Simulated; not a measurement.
# P_B in BP (F-43m), charge 0, part 2 of 2

Aim: the structure, spin and electronic states of P_B in BP (F-43m) with charge 0. The model is a cell of 64 host atoms with 1 B taken out and 1 P put in.

Plane-wave PAW DFT, LDA; relaxation and single points of a defect supercell.

So far: Starting point; Relaxation, LDA.

## (3) Single point on the relaxed structure

Level of this step: plane-wave PAW DFT, LDA; single point of a neutral defect supercell on the structure relaxed with LDA.

The relaxed structure is kept and the sampling changed to a 2×2×2 shifted mesh. This run also reports how far each state near the gap is spread, and the spin density at the nuclei.

The sampling is now a 2×2×2 shifted mesh.

Input file q0_M2.point/input.yaml:

```yaml
crystal:
  checkpoint: "../q0_M2.relax_smeared.run"
  host: checkpoint
basis:
  ecutwfc: 420
  xc_grid: 2
hamiltonian:
  xc: lda
kpoints:
  mp_grid: { grid: [2, 2, 2], shift: [0.5, 0.5, 0.5] }
magnetization:
  spin_polarized: true
  initial_magnetization: 2
  spin_locking: { lock_magnetization: hard }
scf:
  occupations: { method: fermi_dirac, width: 0.01 }
  max_iter: 100
output:
  forces: true
  eigenvalues: true
  charged_corrections:
    epsilon: 9.31
    static_epsilon: 9.42
    defect_position: [0.5, 0.5, 0.5]
  eigenstates: { localisation: true }
  populations: true
  efg: {}
  band_densities: [{ bands: [v1, v1] }, { bands: [c1, c1] }]
  write_density: true
  write_potential: true
  volumetric_format: npy
checkpoint:
  write: "../q0_M2.point.run"
  compress: false
  write_wavefunctions: false
  write_every: 100000
```

On the command line:

```sh
> dft run input.yaml --threads 4 --pin off --max-ram 9420MiB --backend cpu --events-out ev --progress --plain --runs-dir out
```

Numbers of over 12 decimals in the logs are rounded to 6 here.

The program printed:

```text
[...]
Warning: the atoms were moved onto the symmetric positions of the space group found under crystal.symmetry.tolerance 1.0e-5 (fractional; [...]
crystal.checkpoint: the structure is that of <dir>, a `relax` run, at its step 11: its result, under lda at a charge of 0 e; 64 atoms read, 0 with a starting moment; no density is read with it (checkpoint.read); crystal.structure_sha256 for this input is
[...]
Crystal: 64 atoms, lattice volume = 724.535 Å³
Basis set: ecut = 420 eV, 14147 PW (Γ), exchange–correlation on 128×128×128 points (8 copies of the dense FFT grid, shifted against one another)
Bands: 194, of which v1, the nominal top of the filled ones, is band 129 counted from 1 (128 counted from 0)
Symmetry: 2 space group operations
[...]
k-points: 3 of 8 (time reversal used)
[...]
Starting moments: Σ|m| = 2 μB on 64 of 64 sites
[...]
SCF iter   1: F=—  HF=-28651.791061 eV  |F-HF|=—  |Δ(HF+E_count)|=         —  Δρ=4.83e-2 (↑4.72e-2 ↓4.83e-2)  dr2=7.56e1  dr2_m=6.16e-3  M=2.000 μB ∫|m|=2.000 μB  β_m=0.30  ethr=3.10e-3  ⟨swp⟩=7.3  Hψ=5576  notcnv=0  defer=225
[...]
SCF iter   9: F=-28624.784138 eV  HF=-28624.784138 eV  |F-HF|=6.17e-9  |Δ(HF+E_count)|=   1.17e-8  Δρ=5.32e-7 (↑5.32e-7 ↓4.86e-7)  dr2=1.28e-8  dr2_m=1.06e-10  M=2.000 μB ∫|m|=2.001 μB  ethr=3.88e-11  ⟨swp⟩=22.7  Hψ=11212  notcnv=0
SCF 1 converged in 9 iterations: F = -28624.784138 eV  dr2 = 1.28e-8
[...]
SCF converged after 9 iterations
Stability checked in part: among states of this total moment the steps that led to this state did not find it unstable. No probe was made; neither looks for a lower state of another moment (fixed_total_moment; see scf.lower_state_search)
Magnetization: 2.0000 μB (130.0000 up, 128.0000 down)
Absolute magnetization: 2.0009 μB (∫|ρ↑−ρ↓|, with the PAW one-centre terms)
[...]
Per-site moments (μB) at R_I (Å): [(0.00461406, 0.803997), (0.00602373, 0.801666), (0.0054294, 0.800501), [... 61 left out ...]
Free energy (F): -28624.784138 eV
[...]
Internal energy: -28624.780523 eV  (E = F + TS)
E sigma→0 (E₀):  -28624.782330 eV
Entropy (-TS):   -0.003615 eV (-0.056 meV/atom)
Fermi energy:    10.909990 (↑ 11.073261, ↓ 9.960599) eV
[...]
--- Forces (eV/Å), atoms counted from 1 ---
  atom   1  B     -0.00734888     0.00758872    -0.00734888
  atom   2  B     -0.05851428    -0.04185657     0.04252343
  [... 5 atoms left out ...]
  atom   8  P      0.07752688     0.04864879    -0.05538685
  [... 18 atoms left out ...]
  atom  27  B      0.07255765    -0.07218079     0.07136473
  [... 3 atoms left out ...]
  atom  31  P      0.29115118    -0.28586178     0.29115118
  [... 2 atoms left out ...]
  atom  34  B     -0.01135787    -0.14134434     0.14306185
  [... 9 atoms left out ...]
  atom  44  B      0.14384271     0.00980114     0.14384271
  [... 1 atom left out ...]
  atom  46  P     -0.05290733    -0.06797428    -0.05290733
  [... 4 atoms left out ...]
  atom  51  B      0.14306185    -0.14134434    -0.01135787
  [... 1 atom left out ...]
  atom  53  P     -0.05538685     0.04864879     0.07752688
  [... 3 atoms left out ...]
  atom  57  P     -0.41703209     0.41355072    -0.41703209
  atom  58  B      0.07136473    -0.07218079     0.07255765
  [... 6 atoms left out ...]
  max |Σ_I F_I| component: 1.10e-5 eV/Å
--- PAW observables at the nuclei: V_zz in 10²¹ V/m², potentials from the cell's mean, atoms counted from 1 ---
  [... 14 lines on atoms farther from the defect left out ...]
  atom   8  P  V_zz =    +7.879838   η = 0.0105   by run symmetry: allowed
            electrostatic potential = -1496.009252 V   contact ρ = 15877.147881 e/Å³   contact ρ_s (e/Å³): all electrons +0.572356, valence +0.559645
  [... 36 lines on atoms farther from the defect left out ...]
  atom  27  B  V_zz =    +0.211365   η = 0.1776   by run symmetry: allowed
[...]
atom  31  P  V_zz =    +7.605829   η = 0.0007   by run symmetry: allowed
[...]
atom  34  B  V_zz =    +0.204483   η = 0.0471   by run symmetry: allowed
[...]
atom  44  B  V_zz =    +0.203965   η = 0.0488   by run symmetry: allowed
[...]
atom  46  P  V_zz =    +7.876210   η = 0.0091   by run symmetry: allowed
[...]
atom  51  B  V_zz =    +0.204483   η = 0.0471   by run symmetry: allowed
[...]
atom  53  P  V_zz =    +7.879838   η = 0.0105   by run symmetry: allowed
[...]
atom  57  P  V_zz =    -0.179213   η = 0.0152   by run symmetry: allowed
[...]
atom  58  B  V_zz =    +0.211365   η = 0.1776   by run symmetry: allowed
[...]
--- Band table (eV; the first three rows and the last of 6) ---
[...]
[... further k-points left out ...]
--- Löwdin populations: 64 sites ---
  site symbol       q [e]    m [muB]
     0      B      3.7075     0.0132
     1      B      3.7127     0.0185
  [... 5 atoms left out ...]
     7      P      4.2747     0.0782
  [... 18 atoms left out ...]
    26      B      3.7296     0.0168
  [... 3 atoms left out ...]
    30      P      4.3221     0.1157
  [... 2 atoms left out ...]
    33      B      3.7311     0.0221
  [... 9 atoms left out ...]
    43      B      3.7312     0.0221
  [... 1 atom left out ...]
    45      P      4.2746     0.0780
  [... 4 atoms left out ...]
    50      B      3.7311     0.0221
  [... 1 atom left out ...]
    52      P      4.2747     0.0782
  [... 3 atoms left out ...]
    56      P      4.7543     0.2038
    57      B      3.7296     0.0168
  [... 6 atoms left out ...]
  spilling = 0.009397 (of n_electrons = 258.000000)
--- Band densities, each state counted as filled ---
  window                                       electrons  max residual (eV)  cut levels
  bands: [v1, v1]                    1.000000 + 1.000000             1.3e-4           0
  bands: [c1, c1]                    1.000000 + 1.000000             1.5e-4           2
```

The job ended after 2.1 min (4 threads of Arm Neoverse N1, shared host; peak memory 2.8 GiB; 7.7 min of CPU time).

Reading the cycles: dr2 is the Hartree energy of the density residual (eV), the measure of convergence; HF is the Harris–Foulkes estimate of the energy, which meets the free energy F at convergence.

Under LDA at a 2×2×2 shifted mesh the largest force component on this structure is 0.42 eV/Å, so it isn't at rest in these settings.

States next to the filling edge at the first k-point, on the run's own zero (eigenstates.tsv). The participation number counts the atoms that a state is spread over, of 64; bands count from 0.

| spin | band | energy (eV) | occupation | participation | largest share on | share |
| --- | --- | --- | --- | --- | --- | --- |
| down | 122 | 8.095 | 1.00 | 49.4 | B33 | 0.04 |
| down | 123 | 8.437 | 1.00 | 53.6 | B1 | 0.04 |
| down | 124 | 8.444 | 1.00 | 55.0 | B1 | 0.03 |
| down | 125 | 8.465 | 1.00 | 54.2 | B33 | 0.03 |
| down | 126 | 9.154 | 1.00 | 62.9 | B1 | 0.02 |
| down | 127 | 9.154 | 1.00 | 62.8 | B41 | 0.02 |
| down | 128 | 10.796 | 0.00 | 37.6 | P57 | 0.07 |
| down | 129 | 11.078 | 0.00 | 43.8 | P57 | 0.08 |
| down | 130 | 11.177 | 0.00 | 58.1 | P57 | 0.04 |
| down | 131 | 11.528 | 0.00 | 48.6 | P57 | 0.06 |
| down | 132 | 11.565 | 0.00 | 52.2 | P57 | 0.05 |
| up | 124 | 8.418 | 1.00 | 54.6 | B1 | 0.04 |
| up | 125 | 8.442 | 1.00 | 54.2 | B33 | 0.03 |
| up | 126 | 9.128 | 1.00 | 62.9 | B1 | 0.02 |
| up | 127 | 9.129 | 1.00 | 62.7 | B41 | 0.02 |
| up | 128 | 10.706 | 1.00 | 35.7 | P57 | 0.08 |
| up | 129 | 10.997 | 1.00 | 38.4 | P57 | 0.10 |
| up | 130 | 11.134 | 0.00 | 56.8 | P57 | 0.05 |
| up | 131 | 11.460 | 0.00 | 45.2 | P57 | 0.07 |
| up | 132 | 11.503 | 0.00 | 51.5 | P57 | 0.05 |
| up | 133 | 11.546 | 0.00 | 49.0 | P57 | 0.07 |
| up | 134 | 12.097 | 0.00 | 33.6 | P57 | 0.10 |

Löwdin populations of the atoms near the centre, and their excess over far atoms of the same element, which can also hold differences between inequivalent host sites (the log counts sites from 0):

| atom | distance from the centre (Å) | electrons | excess |
| --- | --- | --- | --- |
| P57 | 0.10 | 4.754 | 0.532 |
| P31 | 2.15 | 4.322 | 0.099 |
| P46 | 2.17 | 4.275 | 0.052 |
| P53 | 2.17 | 4.275 | 0.052 |
| P8 | 2.17 | 4.275 | 0.052 |
| B44 | 3.20 | 3.731 | 0.016 |
| B51 | 3.20 | 3.731 | 0.015 |
| B34 | 3.20 | 3.731 | 0.015 |

The largest moments in the atoms' spheres: P57 0.09, P31 0.04, P8 0.03, P53 0.03, P46 0.03, B9 0.01 μB.

Isotropic hyperfine couplings from the contact spin densities (Fermi contact term with core polarisation, no dipolar part), the largest:

| atom | isotope | distance from the centre (Å) | contact spin density (e/Å³) | A (MHz) |
| --- | --- | --- | --- | --- |
| P57 | 31P | 0.10 | 4.07 | 545.5 |
| P31 | 31P | 2.15 | 1.25 | 167.2 |
| P8 | 31P | 2.17 | 0.572 | 76.8 |
| P53 | 31P | 2.17 | 0.572 | 76.8 |
| P46 | 31P | 2.17 | 0.571 | 76.6 |
| P15 | 31P | 3.73 | 0.518 | 69.6 |
| P63 | 31P | 3.73 | 0.518 | 69.6 |
| P23 | 31P | 3.73 | 0.518 | 69.5 |
| P47 | 31P | 4.91 | 0.403 | 54.1 |
| P7 | 31P | 4.91 | 0.402 | 53.9 |

Spin density in the ac plane at fractional y = 0.500, through the centre, with atoms of B and P within 0.45 Å of it.

Ten even steps from '0' (0.08 × 1e-2 e/Å³) to '9' (3.33 × 1e-2 e/Å³), each cell a mean:
```
1100000000000000000000001
1000000000000000000000000
0000000000000000000000000
0001100000000000000001100
0000110000000000000000000
0000000000000000000000000
0000000000000110000000000
0000000001100111100000000
0000000011000122210000000
0000000010023432211000000
0000000000256663211000000
0000000000462375211100000
0000000111473596211000000
0000000112367995211000000
0000000112234543210000000
0000000012222222110000000
0000010001111111100000000
0000000000011110000000000
0000000000000000000000000
0000000000000000000000000
0001100000000000000000000
0000100000000000000000000
1100000000000000000000001
1100000000000000000000001
```
Columns run along a (9.0 Å), rows up along c (9.0 Å). Atoms in or near the plane, at fractional coordinates: B at (0.00, 0.00), B at (0.25, 0.25), B at (0.00, 0.50), B at (0.25, 0.75), B at (0.50, 0.00), B at (0.75, 0.25), P at (0.51, 0.49), B at (0.75, 0.75).

Electrostatic potential energy in the ac plane at fractional y = 0.500, through the centre, with atoms of B and P within 0.45 Å of it. With pseudopotentials it is smooth inside the atoms' cores, unlike the true potential.

Ten even steps from '_' (-49 eV) to '@' (12 eV), each cell a mean:
```
__==%%@@@@@@@@@@@@@@%%==..::##@@@@@@@@@@@@@@@@##::
**%%@@@@@@@@@@@@@@@@@@%%**##%%@@@@@@@@@@@@@@@@%%##
@@@@@@@@@@@@@@@@@@@@@@@@@@@@@@@@@@@@@@@@@@@@@@@@@@
@@@@@@@@@@%%%%%%@@@@@@@@@@@@@@@@@@@@%%%%@@@@@@@@@@
@@@@@@@@%%++--++%%@@@@@@@@@@@@@@@@##----##@@@@@@@@
@@@@@@@@##..__::##@@@@@@@@@@@@@@@@++____==%%@@@@@@
@@@@@@@@%%--..--%%@@@@@@@@@@@@@@@@**::..++@@@@@@@@
@@@@@@@@@@####%%@@@@@@@@@@@@@@@@@@%%####%%@@@@@@@@
@@@@@@@@@@@@@@@@@@@@@@@@@@@@@@@@@@@@@@@@@@@@@@@@@@
%%@@@@@@@@@@@@@@@@@@@@%%####%%@@@@@@@@@@@@@@@@@@%%
--**%%@@@@@@@@@@@@@@%%==..::++%%@@@@@@@@@@@@@@%%==
__--%%@@@@@@@@@@@@@@##..____::##@@@@@@@@@@@@@@**..
..==%%@@@@@@@@@@@@@@##::____::%%@@@@@@@@@@@@@@##::
**%%@@@@@@@@@@@@@@@@%%++----**%%@@@@@@@@@@@@@@%%##
@@@@@@@@@@@@@@@@@@@@@@%%%%%%%%@@@@@@@@@@@@@@@@@@@@
@@@@@@@@@@@@%%@@@@@@@@@@@@@@@@@@@@@@%%%%@@@@@@@@@@
@@@@@@@@%%++--**%%@@@@@@@@@@@@@@@@##==--##@@@@@@@@
@@@@@@@@##..__::##@@@@@@@@@@@@@@@@++____==%%@@@@@@
@@@@@@@@%%::__--%%@@@@@@@@@@@@@@@@**....++@@@@@@@@
@@@@@@@@@@##**##@@@@@@@@@@@@@@@@@@%%****%%@@@@@@@@
@@@@@@@@@@@@@@@@@@@@@@@@@@@@@@@@@@@@@@@@@@@@@@@@@@
%%@@@@@@@@@@@@@@@@@@@@@@%%%%@@@@@@@@@@@@@@@@@@@@%%
--**%%@@@@@@@@@@@@@@@@**--==%%@@@@@@@@@@@@@@@@%%++
__--%%@@@@@@@@@@@@@@%%--____**@@@@@@@@@@@@@@@@**..
```
Columns run along a (9.0 Å; values clipped at the 3rd and 97th percentile), rows up along c (9.0 Å). Atoms in or near the plane, at fractional coordinates: B at (0.00, 0.00), B at (0.25, 0.25), B at (0.00, 0.50), B at (0.25, 0.75), B at (0.50, 0.00), B at (0.75, 0.25), P at (0.51, 0.49), B at (0.75, 0.75).

Valence density in the ac plane at fractional y = 0.500, through the centre, with atoms of B and P within 0.45 Å of it. It is the smooth field of the valence electrons, not physical close to the nuclei.

Ten even steps from '0' (0.06 e/Å³) to '9' (0.71 e/Å³), each cell a mean:
```
8963100013698984200002489
8753211123578874211112468
4444333334444444333333444
1234566654321123466665321
0024799974200012589995310
0014896973100002597696200
0014798973100002589995210
0124688753110012467875311
2334443333222223333344333
6654211122467764211123456
9963100012698895200012479
6963100002782396200002488
8963100013783496200002489
8753210013688995210012468
4444332223455654322233444
1234566543221222355654321
0024799963100012479985310
0014896973100002597695200
0014798973100012599895210
0124688864211113578875311
2334444444332334444444433
6654221223556654321123456
9963100013699984210012479
6963100013696894200001488
```
Columns run along a (9.0 Å), rows up along c (9.0 Å). Atoms in or near the plane, at fractional coordinates: B at (0.00, 0.00), B at (0.25, 0.25), B at (0.00, 0.50), B at (0.25, 0.75), B at (0.50, 0.00), B at (0.75, 0.25), P at (0.51, 0.49), B at (0.75, 0.75).

From the caveats of place-levels on the LDA run of this state at a 2×2×2 shifted mesh, each cut to its opening words:

- charge 0 (2 μB): its alignment with the host at atomic sites is doubtful: the mean over the far sites moves by -0.0667 eV from their farther parts to their nearer, more than [...]
- charge 0 (2 μB): its moments are held at its close (magnetization.spin_locking), by a field of 0.163 eV a Bohr magneton, and its energy and levels are of the state that this [...]

## (4) Results

| Quantity | Value |
| --- | --- |
| charge | 0 |
| total moment | 2.00 μB, locked in the input |
| energy over the lowest state of this charge, uncorrected | 0.33 eV |
| energy gained in the first finished relaxation of this state as set up | 4.40 eV, from the randomly displaced start |
| largest displacement from the ideal sites | 0.23 Å |
| neighbours of P57 | P 2.14, P 2.14, P 2.14, P 2.24, B 3.12, B 3.12, B 3.12 Å |
| move of P57 off its site | 0.09 Å |
| states at the filling edge | filled in part |

In words: At charge 0 the cell relaxes by 4.40 eV from its start (a figure that depends in part on that start) in its first finished relaxation; after the last one (LDA) atoms stand up to 0.23 Å from the ideal sites. place-levels (LDA) holds charge 0 at 0 μB (lowest) and 2 μB (0.33 eV over the lowest), and puts (+1/0) at 0.88 eV above the valence top, with a gap of 1.14 eV. Another run of this charge, with another spin or start, lies 0.33 eV lower under LDA at a 2×2×2 shifted mesh, so this is not the ground state. The energy fell by 4.403 eV from the randomly displaced start; against the sites as typed, P8 ends farthest off, by 0.23 Å, once the mean shift is taken out. Under LDA at a 2×2×2 shifted mesh, some levels at the filling edge are filled in part, under a smearing of 0.01 eV. Under LDA the spin or a carrier reads as spread out; as far as it is, those hyperfine couplings shrink as the cell grows and aren't those of a centre alone. What this leaves open: the images are only 9.0 Å apart; LDA makes the gap too small and tends to spread out bound carriers; force components of up to 0.42 eV/Å remain in a run at the final settings.

[Logs are printed without paths, hosts, clocks, repeated set-up lines and the standing remarks that a program may print on its own settings, such as how far it seeks lower states.]

[Hosts, paths, dates, database ids (printed as entryN), source tags and the programs' standing remarks are cut or masked in the printed files.]

[A defect's name tells the site on which it was built; relaxed atoms can leave that site.]

[For some hosts the program warned that the k-mesh of the response run may be too coarse for force constants and the static dielectric constant; such warnings are not shown here.]
